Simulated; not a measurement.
# TaN (P-6m2): free strain along b against strain, fitted and tested on a withheld row

System: TaN (P-6m2), 1 N and 1 Ta in the cell. From the study “TaN (P-6m2) under uniaxial strain along c”.

Method: DFT LDA, scalar-relativistic, plane waves, PAW; PAW set soft_1. Settings shared by all rows: cutoff 420 eV. Spin-orbit coupling is left out, which can matter for the heavy elements here. The PAW files were made for PBE; the program adapts parts of them to the functional of the run, but their partial waves stay those of PBE, an approximation that was not tested in this session. Only the zone centre was solved, so an instability at another wavevector cannot show here.

Stress is positive in compression; energies are extrapolated to zero smearing, and E0 is that at rest; the edges not held and the atoms are relaxed in each cell; all runs use 18×18×16 k points and Methfessel-Paxton smearing of 0.2 eV.

Results; the value marked ? is withheld:

| strain (%) | free strain along b (%) |
| --- | --- |
| -4 | 0.797 |
| -3 | 0.588 |
| -2 | ? |
| -1 | 0.189 |
| 0 | 0.000 |
| 1 | -0.182 |
| 2 | -0.357 |
| 3 | -0.523 |
| 4 | -0.682 |

What free strain along b should the row at strain = -2 % hold? Fit a suitable law to the other rows.

**Law.** A free edge answers a strain in proportion at first, so a cubic holds the ratio and its change. In symbols, y = c0 + c1 x + c2 x² + c3 x³, both in %, with free strain along b in %.

**Fit.** Least squares on 8 rows gives c0 = -1.1352e-4, c1 = -0.18566, c2 = 0.0036041 and c3 = 4.9600e-5.

| strain (%) | computed | fit | computed − fit |
| --- | --- | --- | --- |
| -4 | 0.797 | 0.7970 | 0.0000 |
| -3 | 0.588 | 0.5880 | 0.0000 |
| -1 | 0.189 | 0.1891 | -0.0001 |
| 0 | 0.000 | -0.0001 | 0.0001 |
| 1 | -0.182 | -0.1821 | 0.0001 |
| 2 | -0.357 | -0.3566 | -0.0004 |
| 3 | -0.523 | -0.5233 | 0.0003 |
| 4 | -0.682 | -0.6819 | -0.0001 |

At zero strain the ratio is −c1 = 0.186, the Poisson ratio for this pair of directions.

**Prediction.** At strain = -2 % the law predicts 0.3852 %. The computed value is 0.385 %, within one unit of its last digit of the prediction. The row lies between fitted rows, so this is an interpolation. The miss is of the size of the rounding of the printed values.

Measured cost of this study's runs, whether or not they are used above (LDA, TaN, 2 atoms, cutoff 420 eV), all on 4 threads of Arm Neoverse V2, shared host:

| run | k-mesh | runs | wall time |
| --- | --- | --- | --- |
| cell relaxation | 9×9×8 | 1 | 2.5 s |
| cell relaxation | 18×18×14 | 1 | 7.4 s |
| cell relaxation | 18×18×16 | 9 | 7.8 to 32 s each |
| DFPT phonons | 18×18×16 | 9 | 19 to 20 s each |

[Hosts, paths, dates, database ids (printed as entryN), source tags and the programs' standing remarks are cut or masked in the printed files.]
